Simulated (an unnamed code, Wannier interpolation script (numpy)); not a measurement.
# LiHg: Hall response under strain, part 2 of 2

How sensitive is the Hall response of LiHg to the lattice?

unnamed code; PBE, plane waves, spinors with spin–orbit coupling; Wannier interpolation.

So far. Step 6 (Overlaps and projections): The run wrote the overlaps, projections and energies for the next step. Step 8 (Self-consistent run, the unnamed code): The run, held to time reversal, converged; its Fermi energy lies at 12.26 eV on this program's zero.

The database entry behind the starting cell differs from later determinations by our own check (0.1 to 0.3 % short, probably kX units), so it need not match the best structure at ambient conditions.

### 9. Wannier functions

Level of this step: PBE plane-wave DFT on spinors with spin-orbit coupling, PAW potentials; Wannier functions (unnamed code).

The Wannier step is made anew for this run.

Trial orbitals: Li 2s, Li 2p, Hg 6s, Hg 6p and Hg 5d (26 spinor functions). The windows are counted from the Fermi energy of the run before: outer to 38.1 eV above it, frozen to 3.0 eV.

Contents of input.yaml:

```yaml
crystal:
  lattice:
    - [3.21989954, 0.0, 0.0]
    - [0.0, 3.21989954, 0.0]
    - [0.0, 0.0, 3.21989954]
  atoms:
    - { symbol: Li, position: [0.0, 0.0, 0.0] }
    - { symbol: Hg, position: [0.5, 0.5, 0.5] }
kpoints:
  mp_grid: { grid: [7, 7, 7] }
scf:
  occupations: { method: fermi_dirac, width: 0.05 }
  n_extra_bands: 15
  max_iter: 120
hamiltonian:
  xc: pbe
magnetization:
  noncollinear: true
  spin_orbit: true
checkpoint:
  read: ck
output:
  wannier:
    kmesh: [4, 4, 4]
    projections:
      - { species: Li, l: s, shell: 2 }
      - { species: Li, l: p, shell: 2 }
      - { species: Hg, l: s, shell: 6 }
      - { species: Hg, l: p, shell: 6 }
      - { species: Hg, l: d, shell: 5 }
    seedname: w
    disentanglement: { window: [3.35, 50.36], frozen_window: [3.35, 15.26] }
```

Run with:

```sh
$ dft run input.yaml --threads 4 --pin off --max-ram 9216MiB --backend cpu --events-out ev --progress --plain --runs-dir out
```

Numbers of over 12 decimals in the logs are rounded to 6 here.

Log:

```text
[...]
Crystal: 2 atoms, lattice volume = 33.383 Å³
Basis set: ecut = 420 eV, 619 PW (Γ)
Bands: 38, of which v1, the nominal top of the filled ones, is band 23 counted from 1 (22 counted from 0)
Symmetry: 48 space group operations + 48 with time reversal
[...]
k-points: 20 of 343
Projection manifold: j_resolved (fully-relativistic pseudo-atomic orbitals)
[...]
k-point 0: bands = [... 19 lower, 5.4993, 6.1621, 6.1621, 16.6369, 16.6369, 17.8137, 17.8137, 17.8137, ... 11 higher]
  k-point 1: bands = [... 19 lower, 5.4845, 6.0944, 6.0944, 15.5614, 15.5614, 17.5926, 17.5926, 18.2744, ... 11 higher]
  k-point 2: bands = [... 19 lower, 5.7589, 5.9822, 5.9822, 12.7861, 12.7861, 18.7400, 18.7400, 19.5586, ... 11 higher]
  k-point 19: bands = [... 19 lower, 6.1352, 11.6423, 11.6423, 13.9303, 13.9303, 14.9853, 14.9853, 15.6039, ... 11 higher]
[key lines of the parts left out:]
SCF converged after 2 iterations
Magnetization: |M| = 0.0000 μB,  M = (+0.0000, +0.0000, +0.0000) μB
Free energy (F): -14059.578883 eV
Fermi energy:    12.264207 eV
```

Wall time 5.3 s (4 threads of Intel Xeon Platinum 8488C (Sapphire Rapids), shared host); peak memory 0.56 GiB.

The run warns that some states missed the solver's threshold; the test on the path below shows whether that reached the model.

The run wrote the overlaps, projections and energies for the next step.

### 10. Interpolation on dense meshes

The script again builds its own model from the overlaps and sums it.

Contents of berry.in:

```
seed = w
model = projections
fermi_energy = 12.26421
temperature = 100
threads = 4
electrons = 13
meshes = 32 32 32  64 64 64  96 96 96
reduce_mesh = true
outer_window = 3.35 48.82
frozen_window = 3.35 15.26
subspace_iterations = 15
spread_steps = 150
start = atomic
broadening = 0.1
bands_file = bands.tsv
path = 0 0 0  0 0.5 0  0.5 0.5 0  0 0 0  0.5 0.5 0.5  0 0.5 0
check_window = 1.5
```

Run with:

```sh
$ python berry.py berry.in
```

Log:

```text
Wannier interpolation of Berry-phase quantities

 bands 78, functions 26, k-points 64 (4 4 4), neighbours 6
 states in the outer window: 54 to 64; frozen: 12 to 18
 subspace: Omega_I = 19.4179 A^2 after 15 iterations; least singular value of the projections 8.04e-02; spread descent 42 steps; share on the trial orbitals 0.9825
 total spread 31.5180 A^2
   n      centre (A)                     spread (A^2)
   1    0.0000    0.0000    0.0000     1.4626
   2    0.0000    0.0000    0.0000     1.4626
   3    0.0000    0.0000    0.0000     1.2695
   4    0.0000    0.0000    0.0000     1.2695
   5    0.0000    0.0000    0.0000     1.2696
   6    0.0000    0.0000    0.0000     1.2696
[...]
sums are averaged over 96 operations of the point group (48 with time reversal)
 Fermi level of the model for 13 electrons at 100 K: 11.9911 eV (-273 meV from the typed one)

 bands on the path within 1.5 eV of the Fermi level: miss against the run's own, r.m.s. 127.2 meV, largest 315 meV (162 levels)
 model ready after 6 s

 anomalous Hall conductivity at the Fermi level (S/cm)
   mesh            T = 0: yz          zx          xy    |  T: yz          zx          xy       seconds   points summed
   32   32   32          0.0         0.0         0.0  |         0.0         0.0         0.0      10.9     32768
   64   64   64          0.0         0.0         0.0  |         0.0         0.0         0.0       3.6     10560
   96   96   96          0.0         0.0         0.0  |         0.0         0.0         0.0      11.9     29120
 mesh 32 32 32: spin Hall z:xy x:yz y:zx     336.4     336.4     336.4; orbital    -114.3    -114.3    -114.3; Nernst   0.000   0.000   0.000
 mesh 64 64 64: spin Hall z:xy x:yz y:zx     337.0     337.0     337.0; orbital    -113.9    -113.9    -113.9; Nernst   0.000   0.000   0.000
 mesh 96 96 96: spin Hall z:xy x:yz y:zx     337.6     337.6     337.6; orbital    -113.8    -113.8    -113.8; Nernst   0.000   0.000   0.000
 largest part removed by the averaging on the shifted mesh 32 32 32 (noise of model and mesh): ahc 0, shc 2, ohc 4

 at the Fermi level, T = 100 K: states below 12.997, density of states 0.604 /eV a cell
[...]
plasma energies xx yy zz (eV):    8.068    8.068    8.068
[...]
spin Hall conductivity ((hbar/e) S/cm); rows current, columns field
   x         0.0        0.0        0.0
             0.0        0.0      337.6
             0.0     -337.6        0.0
   y         0.0        0.0     -337.6
             0.0        0.0        0.0
           337.6        0.0        0.0
   z         0.0      337.6        0.0
          -337.6        0.0        0.0
             0.0        0.0        0.0
 orbital (atom-centred) Hall conductivity ((hbar/e) S/cm); rows current, columns field
   x         0.0        0.0        0.0
             0.0        0.0     -113.8
             0.0      113.8        0.0
   y         0.0        0.0      113.8
             0.0        0.0        0.0
          -113.8        0.0        0.0
   z         0.0     -113.8        0.0
           113.8        0.0        0.0
             0.0        0.0        0.0
[...]
done after 32 s
```

Run time: 33 s. Hardware: 4 threads; peak memory 0.23 GiB.

The model misses the run's bands near the Fermi energy by more than 50 meV r.m.s. or 400 meV, so its sums are not taken as properties.

Read from the output:

```yaml
least_singular_value_of_the_projections: 0.08043
miss_along_the_path_near_the_fermi_energy_r_m_s: 0.1272 eV
miss_along_the_path_near_the_fermi_energy_largest: 0.3146 eV
```

### 11. Outcome

```json
{
 "comparison": "none obtained"
}
```

**Reading.** Fewer than two runs gave values that stand (unstrained: the model missed its limits, volume strain +0.030: the model missed its limits and volume strain -0.060: the model missed its limits), so the series gives no comparison.

[Logs and program files are shortened in this print: banners, set-up blocks, solver, clock and traceback lines can be left out without a mark of their own.]

[Logs are printed without paths, hosts, clocks, repeated set-up lines and the standing remarks that a program may print on its own settings, such as how far it seeks lower states.]

[Hosts, paths, dates, database ids (printed as entryN), source tags and the programs' standing remarks are cut or masked in the printed files.]

[Where a cell is said to come from a database of computed structures, the database is the Materials Project.]

[Lattice constants of own cells that a recipe calls measured were typed without a cited source.]
